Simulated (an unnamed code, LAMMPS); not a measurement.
# Settings and their price: glassy 57SiO2-36ZnO-7P2O5 (mol %) (128 atoms)

Density of this cell: 3.05 g/cm³. The cell holds 128 atoms: 25 Si, 16 Zn, 6 P and 81 O. Its edges and angles: a = 12.070 Å, b = 12.070 Å, c = 12.070 Å, α = 90.0°, β = 90.0°, γ = 90.0°. 128 atoms (25 Si, 16 Zn, 6 P, 81 O) placed at random at 2.93 g/cm³, melted at 4000 K for 10 ps at fixed volume with the Morse and Coulomb pair potential with partial charges (Pedone, Malavasi, Menziani, Cormack and Segre, J. Phys. Chem. B 110, 11780 (2006)). Quenched from 4000 K to 300 K at 25 K/ps and fixed volume, held 10 ps at zero pressure.

Geometry: as built.

Reference run: Kohn-Sham DFT, PBE, PAW (set soft_2), plane waves (unnamed code), cutoff 420 eV, Γ point, fixed occupations.

| Item | Value |
| --- | --- |
| r.m.s. force component | 1.331 eV/Å |
| pressure | 4.273 GPa |
| gap (highest filled to lowest empty level) | 2.459 eV |
| SCF cycles | 10 |
| time | 76 s on 4 threads of AMD EPYC 7R43, shared host |

Q: Estimate how much each variant changes the results, and its time and memory.
- cutoff 350 eV
- cutoff 200 eV
- functional r2SCAN (500 eV)
- rPW86 exchange with PBE correlation+rVV10
- scf.occupations.method = "gaussian" and scf.occupations.width = 0.01

Each row is set against the plane-wave reference (Kohn-Sham DFT, PBE, PAW (set soft_2), plane waves; r.m.s. force component 1.33 eV/Å). Energies are set beside the reference only for runs with its functional, potentials and electron count. The program adds a Pulay correction for the finite basis to its stress, so pressure follows the cutoff otherwise than in a code without one. Times are for 4 threads of AMD EPYC 7R43, shared host. The reference's time includes grids, which some other runs skip.

| run | Δ force, r.m.s. (meV/Å) | share of r.m.s. force (%) | Δ energy (meV/atom) | Δ pressure (GPa) | Δ gap (eV) | cycles | time | host memory (GiB) |
| --- | --- | --- | --- | --- | --- | --- | --- | --- |
| reference | - | - | - | - | - | 10 | 76 s | 2.7 |
| cutoff 350 eV | 10.3 | 0.775 | 59.5 | -0.111 | -0.0084 | 10 | 50 s | 2.1 |
| cutoff 200 eV | 569 | 42.7 | 5353 | 3.47 | -0.326 | 12 | 32 s | 1.2 |
| functional r2SCAN (500 eV) | 143 | 10.8 | - | -5.00 | 0.516 | 11 | 2.2 min | 5.2 |
| rPW86 exchange with PBE correlation+rVV10 | 72.8 | 5.47 | - | -0.0969 | -0.213 | 12 | 99 s | 3.3 |
| scf.occupations.method = "gaussian" and scf.occupations.width = 0.01 | 0.002 | 1.0e-4 | 0 | 0 | 0 | 10 | 63 s | 2.7 |

Among the changes of functional, dispersion, potentials or spin set against this reference, functional r2SCAN (500 eV) moves the forces most, by 143 meV/Å r.m.s. (11 %). Among numerical settings the force difference runs from 0.002 meV/Å (scf.occupations.method = "gaussian" and scf.occupations.width = 0.01) to 569 meV/Å (cutoff 200 eV). 

[Hosts, paths, dates, database ids (printed as entryN), source tags and the programs' standing remarks are cut or masked in the printed files.]
